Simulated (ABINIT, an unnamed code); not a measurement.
# KBr (Pm-3m): G0W0 with ABINIT, start to end, part 2 of 3

Wanted: ground state, empty states, screening and self-energy for KBr (Pm-3m).

ABINIT 10.8.3.22 (patched build); LDA and many-body steps on it, plane waves. Known limits of the many-body steps: not at the basis limit; no spin-orbit coupling; coarse k mesh.

So far. Step 2 (Ground state): The gap is indirect, with the least direct gap 0.27 eV higher.

## 3. Bands along the symmetry lines

Level of this step: DFT, LDA, plane waves, norm-conserving pseudopotentials (ABINIT).

The cheap functional maps the bands first; the places of the edges decide which points the dearer methods must see.

The input, run.abi:

```
acell 3*1.0 Angstrom
rprim 
  4.043499000000 0.000000000000 0.000000000000
  0.000000000000 4.043499000000 0.000000000000
  0.000000000000 0.000000000000 4.043499000000
ntypat 2
znucl 19 35
natom 2
typat 1 2
xred 
  0.000000000000 0.000000000000 0.000000000000
  0.500000000000 0.500000000000 0.500000000000
pp_dirpath "pseudos"
pseudos "K.upf, Br.upf"
ecut 32
iscf -2
irdden 1
kptopt 0
nkpt 50
kpt 
  0.00000000 0.00000000 0.00000000
  0.00000000 0.06250000 0.00000000
  0.00000000 0.12500000 0.00000000
  0.00000000 0.18750000 0.00000000
  0.00000000 0.25000000 0.00000000
  0.00000000 0.31250000 0.00000000
  0.00000000 0.37500000 0.00000000
  0.00000000 0.43750000 0.00000000
  0.00000000 0.50000000 0.00000000
  0.06250000 0.50000000 0.00000000
  0.12500000 0.50000000 0.00000000
  0.18750000 0.50000000 0.00000000
  0.25000000 0.50000000 0.00000000
  0.31250000 0.50000000 0.00000000
  0.37500000 0.50000000 0.00000000
  0.43750000 0.50000000 0.00000000
  0.50000000 0.50000000 0.00000000
  0.43750000 0.43750000 0.00000000
  0.37500000 0.37500000 0.00000000
  0.31250000 0.31250000 0.00000000
  0.25000000 0.25000000 0.00000000
  0.18750000 0.18750000 0.00000000
  0.12500000 0.12500000 0.00000000
  0.06250000 0.06250000 0.00000000
  0.00000000 0.00000000 0.00000000
  0.06250000 0.06250000 0.06250000
  0.12500000 0.12500000 0.12500000
  0.18750000 0.18750000 0.18750000
  0.25000000 0.25000000 0.25000000
  0.31250000 0.31250000 0.31250000
  0.37500000 0.37500000 0.37500000
  0.43750000 0.43750000 0.43750000
  0.50000000 0.50000000 0.50000000
  0.43750000 0.50000000 0.43750000
  0.37500000 0.50000000 0.37500000
  0.31250000 0.50000000 0.31250000
  0.25000000 0.50000000 0.25000000
  0.18750000 0.50000000 0.18750000
  0.12500000 0.50000000 0.12500000
  0.06250000 0.50000000 0.06250000
  0.00000000 0.50000000 0.00000000
  0.50000000 0.50000000 0.50000000
  0.50000000 0.50000000 0.43750000
  0.50000000 0.50000000 0.37500000
  0.50000000 0.50000000 0.31250000
  0.50000000 0.50000000 0.25000000
  0.50000000 0.50000000 0.18750000
  0.50000000 0.50000000 0.12500000
  0.50000000 0.50000000 0.06250000
  0.50000000 0.50000000 0.00000000
istwfk *1
nband 15
nbdbuf 2
tolwfr 1e-08
nstep 40
prtwf 0
prtvol 0
indata_prefix "in"
outdata_prefix "out"
tmpdata_prefix "tmp"
```

On the command line:

```console
> abinit run.abi > log
```

Numbers of over 12 decimals in the logs are rounded to 6 here.

The log of the run:

```text
.Version 10.8.3.22 of ABINIT. v10.8.2 released Aug 2026.

 Symmetries : space group Pm -3 m (#221); Bravais cP (primitive cubic)
[... echo of the input left out ...]
== DATASET  1 ==================================================================
-   mpi_nproc: 1, omp_nthreads: -1 (-1 if OMP is not activated)

--- !DatasetInfo
iteration_state: {dtset: 1, }
dimensions: {natom: 2, nkpt: 50, mband: 15, nsppol: 1, nspinor: 1, nspden: 1, mpw: 3900, }
cutoff_energies: {ecut:  32.0, pawecutdg:  -1.0, }
electrons: {nelect:   1.60000000E+01, charge:   0.00000000E+00, occopt:   1.00000000E+00, tsmear:   1.00000000E-02, }

 Real(R)+Recip(G) space primitive vectors, cartesian coordinates (Bohr,Bohr^-1):
 R(1)=  7.6411057  0.0000000  0.0000000  G(1)=  0.1308711  0.0000000  0.0000000
 R(2)=  0.0000000  7.6411057  0.0000000  G(2)=  0.0000000  0.1308711  0.0000000
 R(3)=  0.0000000  0.0000000  7.6411057  G(3)=  0.0000000  0.0000000  0.1308711
 Unit cell volume ucvol=  4.4613739E+02 bohr^3
 Angles (23,13,12)=  9.00000000E+01  9.00000000E+01  9.00000000E+01 degrees

 getcut: wavevector=  0.0000  0.0000  0.0000  ngfft=  40  40  40
         ecut(hartree)=     32.000   => boxcut(ratio)=   2.05572

--- Pseudopotential description ------------------------------------------------
- K Generated using ONCVPSP code by D. R. Hamann
- 19.00000   9.00000  180309                  znucl, zion, pspdat
12 -1012 2 -1 2170                            pspcod,pspxc,lmax,lloc,mmax
     nproj     2     2     2
  pspatm : epsatm=    8.21740868
         --- l  ekb(1:nproj) -->
             0   10.940065    0.829722
             1    4.437415    0.568178
             2   -3.386874   -1.066382
 pspatm: atomic psp has been read  and splines computed

- Br Generated using ONCVPSP code by D. R. Hamann
- 35.00000   7.00000  180309                  znucl, zion, pspdat
12 -1012 2 -1 1084                            pspcod,pspxc,lmax,lloc,mmax
     nproj     2     2     2
  pspatm : epsatm=   10.24179696
         --- l  ekb(1:nproj) -->
[...]
pspatm: atomic psp has been read  and splines computed

--------------------------------------------------------------------------------

================================================================================
 prteigrs : about to open file out_EIG
 Non-SCF case, kpt    1 (  0.00000  0.00000  0.00000), residuals and eigenvalues=
  5.40E-09  8.34E-09  1.90E-09  2.81E-09  6.07E-09  2.79E-09  4.18E-09  8.68E-09
  6.27E-09  2.71E-09  7.16E-09  6.80E-09  9.85E-09  1.15E-06  4.07E-07
 -1.0065E+00 -4.3803E-01 -4.0435E-01 -4.0435E-01 -4.0435E-01  2.4475E-02
  2.4475E-02  2.4475E-02  1.6197E-01  2.3988E-01  2.3988E-01  3.8272E-01
[...]
Non-SCF case, kpt    2 (  0.00000  0.06250  0.00000), residuals and eigenvalues=
  9.87E-09  6.56E-09  4.15E-09  5.93E-09  2.68E-09  6.95E-09  2.12E-09  4.55E-09
[...]
7.88E-09  6.59E-09  2.82E-09  7.71E-09  4.22E-09  6.45E-09  1.57E-09  3.35E-09
  6.81E-09  4.18E-09  9.61E-09  5.08E-09  6.93E-09  8.00E-09  6.26E-06
[...]
Non-SCF case, kpt   49 (  0.50000  0.50000  0.06250), residuals and eigenvalues=
[...]
Non-SCF case, kpt   50 (  0.50000  0.50000  0.00000), residuals and eigenvalues=
[...]
-1.0057E+00 -4.2910E-01 -4.0995E-01 -4.0995E-01 -4.0300E-01 -1.7839E-02
 -1.7839E-02  3.4326E-02  2.1484E-01  2.6362E-01  3.2307E-01  3.2307E-01
[...]
--- !ResultsGS
iteration_state: {dtset: 1, }
comment   : Summary of ground state results
lattice_vectors:
- [  7.6411057,   0.0000000,   0.0000000, ]
- [  0.0000000,   7.6411057,   0.0000000, ]
- [  0.0000000,   0.0000000,   7.6411057, ]
lattice_lengths: [   7.64111,    7.64111,    7.64111, ]
lattice_angles: [ 90.000,  90.000,  90.000, ] # degrees, (23, 13, 12)
lattice_volume:   4.4613739E+02
convergence: {deltae:  0.000E+00, res2:  0.000E+00, residm:  9.989E-09, diffor:  0.000E+00, }
etotal    :  -4.58274538E+01
entropy   :   0.00000000E+00
fermie    :   3.43260101E-02
cartesian_stress_tensor: null
pressure_GPa: null
xred      :
- [  0.0000E+00,   0.0000E+00,   0.0000E+00,  K]
- [  5.0000E-01,   5.0000E-01,   5.0000E-01, Br]
cartesian_forces: null
force_length_stats: {min: null, max: null, mean: null, }

 Integrated electronic density in atomic spheres:
 ------------------------------------------------
 Atom  Sphere_radius  Integrated_density
[...]
================================================================================

 ----iterations are completed or convergence reached----

 Mean square residual over all n,k,spin=   61.713E-10; max=  99.886E-10
 reduced coordinates (array xred) for    2 atoms
       0.000000000000      0.000000000000      0.000000000000
       0.500000000000      0.500000000000      0.500000000000

 cartesian coordinates (angstrom) at end:
    1      0.000000     0.000000     0.000000
    2      2.021749     2.021749     2.021749
 length scales=  1.889726125908  1.889726125908  1.889726125908 bohr
              =  1.000000000000  1.000000000000  1.000000000000 angstroms
 prteigrs : about to open file out_EIG
 Eigenvalues (hartree) for nkpt=  50  k points:
 kpt#   1, nband= 15, wtk=  1.00000, kpt=  0.0000  0.0000  0.0000 (reduced coord)
[...]
kpt#   2, nband= 15, wtk=  1.00000, kpt=  0.0000  0.0625  0.0000 (reduced coord)
[...]
kpt#   3, nband= 15, wtk=  1.00000, kpt=  0.0000  0.1250  0.0000 (reduced coord)
[...]
kpt#  49, nband= 15, wtk=  1.00000, kpt=  0.5000  0.5000  0.0625 (reduced coord)
  -1.00566   -0.42893   -0.40990   -0.40990   -0.40322   -0.01789   -0.01789    0.03162
   0.21699    0.26821    0.32168    0.32168    0.39708    0.39708    0.42833
 kpt#  50, nband= 15, wtk=  1.00000, kpt=  0.5000  0.5000  0.0000 (reduced coord)
  -1.00568   -0.42910   -0.40995   -0.40995   -0.40300   -0.01784   -0.01784    0.03433
   0.21484    0.26362    0.32307    0.32307    0.39809    0.39810    0.43185

== END DATASET(S) ==============================================================
================================================================================

 -outvars: echo values of variables after computation  --------
            nband          15
             nkpt          50
          spgroup         221
 [... the other variables as echoed above ...]

 Calculation completed.
```

Numbers from this step:

* gap: 3.473 eV
* k of the valence top: 0.5, 0.5, 0
* k of the conduction bottom: 0, 0, 0
* least direct gap: 3.741 eV

The gap is 3.473 eV, as in the run before at this level.

The electronic bands at the labelled points (eV, zero at the top of the highest filled band; v1 is the highest filled band, c1 the lowest empty one):

| point | v4 | v3 | v2 | v1 | c1 | c2 | c3 | c4 |
| --- | --- | --- | --- | --- | --- | --- | --- | --- |
| Γ | -11.94 | -0.27 | -0.27 | -0.27 | 3.47 | 5.59 | 5.59 | 9.48 |
| halfway | -11.87 | -1.29 | -0.26 | -0.26 | 4.70 | 6.06 | 6.70 | 9.34 |
| X | -11.79 | -2.02 | -0.24 | -0.24 | 6.14 | 6.90 | 7.35 | 8.72 |
| halfway | -11.91 | -1.74 | -0.90 | -0.13 | 5.87 | 6.38 | 8.00 | 8.49 |
| M | -11.90 | -1.42 | -1.42 | 0.00 | 4.91 | 6.24 | 7.86 | 7.86 |
| halfway | -11.85 | -1.25 | -0.94 | -0.19 | 5.44 | 6.33 | 7.40 | 8.55 |
| Γ | -11.94 | -0.27 | -0.27 | -0.27 | 3.47 | 5.59 | 5.59 | 9.48 |
| halfway | -11.87 | -1.09 | -0.93 | -0.93 | 6.31 | 7.14 | 7.14 | 7.80 |
| R | -12.05 | -1.46 | -1.46 | -1.46 | 7.11 | 7.11 | 7.11 | 9.17 |
| halfway | -11.97 | -1.59 | -0.92 | -0.81 | 6.29 | 6.88 | 7.35 | 8.17 |
| X | -11.79 | -2.02 | -0.24 | -0.24 | 6.14 | 6.90 | 7.35 | 8.72 |
| jump to R | -12.05 | -1.46 | -1.46 | -1.46 | 7.11 | 7.11 | 7.11 | 9.17 |
| halfway | -11.98 | -1.44 | -1.44 | -0.82 | 5.78 | 7.43 | 7.43 | 7.77 |
| M | -11.90 | -1.42 | -1.42 | 0.00 | 4.91 | 6.24 | 7.86 | 7.86 |

The electronic bands as a text plot (rows in eV, shown from -8.0 to 8.5 only):

```
    8.1 |           ++++++++            ++ ++     +++       +   +
    7.4 |     ++++++        ++          +++++++++++++   ++++++++
    6.8 |   +++++++           +       ++  ++++  ++++++++++++   +
    6.1 | ++++ +++++++++++++++++++ +++  ++        +++   ++  ++  +
    5.4 |++  ++      +  ++++++  +++   ++                      ++
    4.7 |   +         ++      +      +                          +
    4.0 | ++                   +++ ++
    3.3 |+                        +
    2.6 |
    2.0 |
    1.3 |
    0.6 |
   -0.1 |****************************                 ****     **
   -0.8 | **      ***       ****     ******       ******    ***
   -1.5 |   **      **********            ************    *******
   -2.2 |     ******                                  ****
   -2.9 |
   -3.5 |
   -4.2 |
   -4.9 |
   -5.6 |
   -6.3 |
   -7.0 |
   -7.7 |
         Γ      X      M          Γ            R        X|R     M
```

## 4. Empty states on the mesh, 2×2×2 mesh, 44 bands

The sums over transitions need many empty states on a uniform mesh; this step solves for them.

The input, run.abi:

```
acell 3*1.0 Angstrom
rprim 
  4.043499000000 0.000000000000 0.000000000000
  0.000000000000 4.043499000000 0.000000000000
  0.000000000000 0.000000000000 4.043499000000
ntypat 2
znucl 19 35
natom 2
typat 1 2
xred 
  0.000000000000 0.000000000000 0.000000000000
  0.500000000000 0.500000000000 0.500000000000
pp_dirpath "pseudos"
pseudos "K.upf, Br.upf"
ecut 32
ngkpt 2 2 2
nshiftk 1
shiftk 0 0 0
kptopt 1
chksymbreak 0
iscf -2
irdden 1
istwfk *1
nband 44
nbdbuf 4
tolwfr 1e-09
nstep 60
prtvol 0
indata_prefix "in"
outdata_prefix "out"
tmpdata_prefix "tmp"
```

On the command line:

```console
> abinit run.abi > log
```

The log of the run:

```text
.Version 10.8.3.22 of ABINIT. v10.8.2 released Aug 2026.

 Symmetries : space group Pm -3 m (#221); Bravais cP (primitive cubic)
[... echo of the input left out ...]
== DATASET  1 ==================================================================
-   mpi_nproc: 1, omp_nthreads: -1 (-1 if OMP is not activated)

--- !DatasetInfo
iteration_state: {dtset: 1, }
dimensions: {natom: 2, nkpt: 4, mband: 44, nsppol: 1, nspinor: 1, nspden: 1, mpw: 3900, }
cutoff_energies: {ecut:  32.0, pawecutdg:  -1.0, }
electrons: {nelect:   1.60000000E+01, charge:   0.00000000E+00, occopt:   1.00000000E+00, tsmear:   1.00000000E-02, }

 Real(R)+Recip(G) space primitive vectors, cartesian coordinates (Bohr,Bohr^-1):
 R(1)=  7.6411057  0.0000000  0.0000000  G(1)=  0.1308711  0.0000000  0.0000000
 R(2)=  0.0000000  7.6411057  0.0000000  G(2)=  0.0000000  0.1308711  0.0000000
 R(3)=  0.0000000  0.0000000  7.6411057  G(3)=  0.0000000  0.0000000  0.1308711
 Unit cell volume ucvol=  4.4613739E+02 bohr^3
 Angles (23,13,12)=  9.00000000E+01  9.00000000E+01  9.00000000E+01 degrees

 getcut: wavevector=  0.0000  0.0000  0.0000  ngfft=  40  40  40
         ecut(hartree)=     32.000   => boxcut(ratio)=   2.05572

--- Pseudopotential description ------------------------------------------------
- K Generated using ONCVPSP code by D. R. Hamann
- 19.00000   9.00000  180309                  znucl, zion, pspdat
12 -1012 2 -1 2170                            pspcod,pspxc,lmax,lloc,mmax
     nproj     2     2     2
  pspatm : epsatm=    8.21740868
         --- l  ekb(1:nproj) -->
             0   10.940065    0.829722
             1    4.437415    0.568178
             2   -3.386874   -1.066382
 pspatm: atomic psp has been read  and splines computed

- Br Generated using ONCVPSP code by D. R. Hamann
- 35.00000   7.00000  180309                  znucl, zion, pspdat
12 -1012 2 -1 1084                            pspcod,pspxc,lmax,lloc,mmax
     nproj     2     2     2
  pspatm : epsatm=   10.24179696
         --- l  ekb(1:nproj) -->
[...]
pspatm: atomic psp has been read  and splines computed

--------------------------------------------------------------------------------

================================================================================
 prteigrs : about to open file out_EIG
 Non-SCF case, kpt    1 (  0.00000  0.00000  0.00000), residuals and eigenvalues=
  3.59E-10  1.87E-10  5.55E-11  5.60E-10  6.26E-10  2.43E-10  8.06E-10  9.82E-10
  1.91E-10  1.18E-10  1.71E-10  1.20E-10  5.25E-10  9.00E-10  1.63E-10  3.74E-10
  1.92E-10  2.62E-10  9.08E-10  1.86E-10  6.06E-10  6.70E-10  4.35E-10  6.51E-10
[...]
3.31E-10  1.56E-04  5.88E-05  8.06E-05
 -1.0065E+00 -4.3803E-01 -4.0435E-01 -4.0435E-01 -4.0435E-01  2.4475E-02
  2.4475E-02  2.4475E-02  1.6197E-01  2.3988E-01  2.3988E-01  3.8272E-01
  3.8272E-01  3.8272E-01  4.8103E-01  4.8103E-01  5.4582E-01  5.4582E-01
  5.4582E-01  6.2457E-01  6.2457E-01  6.2457E-01  6.3596E-01  6.3596E-01
  6.3596E-01  7.6634E-01  8.0134E-01  8.0134E-01  8.7976E-01  9.9411E-01
  9.9411E-01  9.9411E-01  1.1057E+00  1.1057E+00  1.1057E+00  1.1175E+00
  1.1175E+00  1.1946E+00  1.1946E+00  1.1946E+00  1.1961E+00  1.4106E+00
  1.4246E+00  1.4265E+00
 prteigrs : prtvol=0 or 1, do not print more k-points.

--- !ResultsGS
iteration_state: {dtset: 1, }
comment   : Summary of ground state results
lattice_vectors:
- [  7.6411057,   0.0000000,   0.0000000, ]
- [  0.0000000,   7.6411057,   0.0000000, ]
- [  0.0000000,   0.0000000,   7.6411057, ]
lattice_lengths: [   7.64111,    7.64111,    7.64111, ]
lattice_angles: [ 90.000,  90.000,  90.000, ] # degrees, (23, 13, 12)
lattice_volume:   4.4613739E+02
convergence: {deltae:  0.000E+00, res2:  0.000E+00, residm:  9.971E-10, diffor:  0.000E+00, }
etotal    :  -4.58274538E+01
entropy   :   0.00000000E+00
fermie    :   3.43260101E-02
cartesian_stress_tensor: null
pressure_GPa: null
xred      :
- [  0.0000E+00,   0.0000E+00,   0.0000E+00,  K]
- [  5.0000E-01,   5.0000E-01,   5.0000E-01, Br]
cartesian_forces: null
force_length_stats: {min: null, max: null, mean: null, }

 Integrated electronic density in atomic spheres:
 ------------------------------------------------
 Atom  Sphere_radius  Integrated_density
[...]
================================================================================

 ----iterations are completed or convergence reached----

 Mean square residual over all n,k,spin=   49.835E-11; max=  99.705E-11
 reduced coordinates (array xred) for    2 atoms
       0.000000000000      0.000000000000      0.000000000000
       0.500000000000      0.500000000000      0.500000000000

 cartesian coordinates (angstrom) at end:
    1      0.000000     0.000000     0.000000
    2      2.021749     2.021749     2.021749
 length scales=  1.889726125908  1.889726125908  1.889726125908 bohr
              =  1.000000000000  1.000000000000  1.000000000000 angstroms
 prteigrs : about to open file out_EIG
 Eigenvalues (hartree) for nkpt=   4  k points:
 kpt#   1, nband= 44, wtk=  0.12500, kpt=  0.0000  0.0000  0.0000 (reduced coord)
[...]
0.63596    0.76634    0.80134    0.80134    0.87976    0.99411    0.99411    0.99411
   1.10569    1.10569    1.10569    1.11747    1.11747    1.19457    1.19457    1.19457
   1.19610    1.41063    1.42460    1.42648
 prteigrs : prtvol=0 or 1, do not print more k-points.

== END DATASET(S) ==============================================================
================================================================================

 -outvars: echo values of variables after computation  --------
            nband          44
             nkpt           4
          spgroup         221
 [... the other variables as echoed above ...]

 Calculation completed.
```

This step gave:

```yaml
gap: 3.473 eV
k_of_the_valence_top: 0.5, 0.5, 0
k_of_the_conduction_bottom: 0, 0, 0
least_direct_gap: 3.741 eV
k_points_computed: 4
lowest_point_of_the_top_converged_band_above_the_valence_top: 31.26 eV
```

On this mesh the gap is 3.473 eV.

## 5. Screening, 2×2×2 mesh, 40 bands, screening to 98 eV

The RPA dielectric matrix is built and inverted for each q.

This step: RPA screening on LDA, plane waves, norm-conserving pseudopotentials.

run.abi, as its differences from that of step 4:

```diff
@@ -20,10 +20,11 @@
 chksymbreak 0
-iscf -2
-irdden 1
 istwfk *1
-nband 44
-nbdbuf 4
-tolwfr 1e-09
-nstep 60
-prtvol 0
+occopt 1
+irdwfk 1
+optdriver 3
+nband 40
+ecuteps 3.6
+inclvkb 2
+awtr 1
+symchi 1
 indata_prefix "in"
```

On the command line:

```console
> abinit run.abi > log
```

The log of the run:

```text
.Version 10.8.3.22 of ABINIT. v10.8.2 released Aug 2026.

 Symmetries : space group Pm -3 m (#221); Bravais cP (primitive cubic)
[... echo of the input left out ...]
== DATASET  1 ==================================================================
-   mpi_nproc: 1, omp_nthreads: -1 (-1 if OMP is not activated)

--- !DatasetInfo
iteration_state: {dtset: 1, }
dimensions: {natom: 2, nkpt: 4, mband: 40, nsppol: 1, nspinor: 1, nspden: 1, mpw: 3900, }
cutoff_energies: {ecut:  32.0, pawecutdg:  -1.0, }
electrons: {nelect:   1.60000000E+01, charge:   0.00000000E+00, occopt:   1.00000000E+00, tsmear:   1.00000000E-02, }

 SCREENING: Calculation of the susceptibility and dielectric matrices

 Based on a program developped by R.W. Godby, V. Olevano, G. Onida, and L. Reining.
 Incorporated in ABINIT by V. Olevano, G.-M. Rignanese, and M. Torrent.
.Using double precision arithmetic ; gwpc =  8

[... cell and pseudopotentials left out ...]
--------------------------------------------------------------------------------

 ==== K-mesh for the wavefunctions ====
 Number of points in the irreducible wedge :     4
[... list of points left out ...]
 Together with 48 symmetry operations and time-reversal symmetry
 yields     8 points in the full Brillouin Zone.

 ==== Q-mesh for the screening function ====
 Number of points in the irreducible wedge :     4
[... list of points left out ...]
 Together with 48 symmetry operations and time-reversal symmetry
 yields     8 points in the full Brillouin Zone.

 setmesh: FFT mesh size selected  =    25x   25x   25
          total number of points  =        15625

 vcoul_init : cutoff-mode = AUXILIARY_FUNCTION
 q-points for optical limit:   1
     1)      0.000010    0.000020    0.000030

- screening: taking advantage of time-reversal symmetry
- Maximum band index for partially occupied states nbvw = 8
- Remaining bands to be divided among processors   nbcw = 32
- Number of bands treated by each node ~32

 Number of electrons calculated from density =   16.0000; Expected =   16.0000
 average of density, n =  0.035863
 r_s =    1.8811
 omega_plasma =   18.2676 [eV]

 calculating chi0 at frequencies [eV] :
  1    0.000000E+00    0.000000E+00
  2    0.000000E+00    1.826759E+01

--------------------------------------------------------------------------------
  q-point number  1        q = ( 0.000000, 0.000000, 0.000000) [r.l.u.]
--------------------------------------------------------------------------------
[... chi0 elements left out ...]
 For q-point:  0.000010 0.000020 0.000030
  dielectric constant =   3.6021
  dielectric constant without local fields =   4.2491

  Average fulfillment of the sum rule on Im[epsilon] for q-point    1 :     53.41  [%]
[... wings left out ...]
  q-point number  2        q = ( 0.500000, 0.000000, 0.000000) [r.l.u.]
--------------------------------------------------------------------------------
[... chi0 elements left out ...]
  Average fulfillment of the sum rule on Im[epsilon] for q-point    2 :     66.25  [%]

 [... 2 further q-points ...]
```

This step gave:

```
ε∞ with local fields, on this mesh, along the program's q direction : 3.602
the same without local fields                                       : 4.249
plasma frequency                                                    : 18.27 eV
plane waves in the screening matrix                                 : 147
```

Local fields lower ε∞ by 15 %. On a Γ-centred mesh this coarse the value itself is usually too large, while a short band sum pulls it down.

[end of part 2 of 3]

[Paths, hosts, dates, memory and timing lines, banners, echoed tables and standing remarks are left out of the program output.]

[Logs are printed without paths, hosts, clocks, repeated set-up lines and the standing remarks that a program may print on its own settings, such as how far it seeks lower states.]

[Runs of the session that timed out or met a known fault of the program may be left out.]

[Hosts, paths, dates, database ids (printed as entryN), source tags and the programs' standing remarks are cut or masked in the printed files.]

[G0W0 gaps are taken among the corrected bands and points alone; a level outside them can change the order at an edge.]

[Where the unnamed code stands beside ABINIT at settings called matched, ABINIT's density can come from a denser mesh and the files from another edition; pairs whose starting gaps differed by over 0.03 eV were left out, so agreement reads better than it is.]
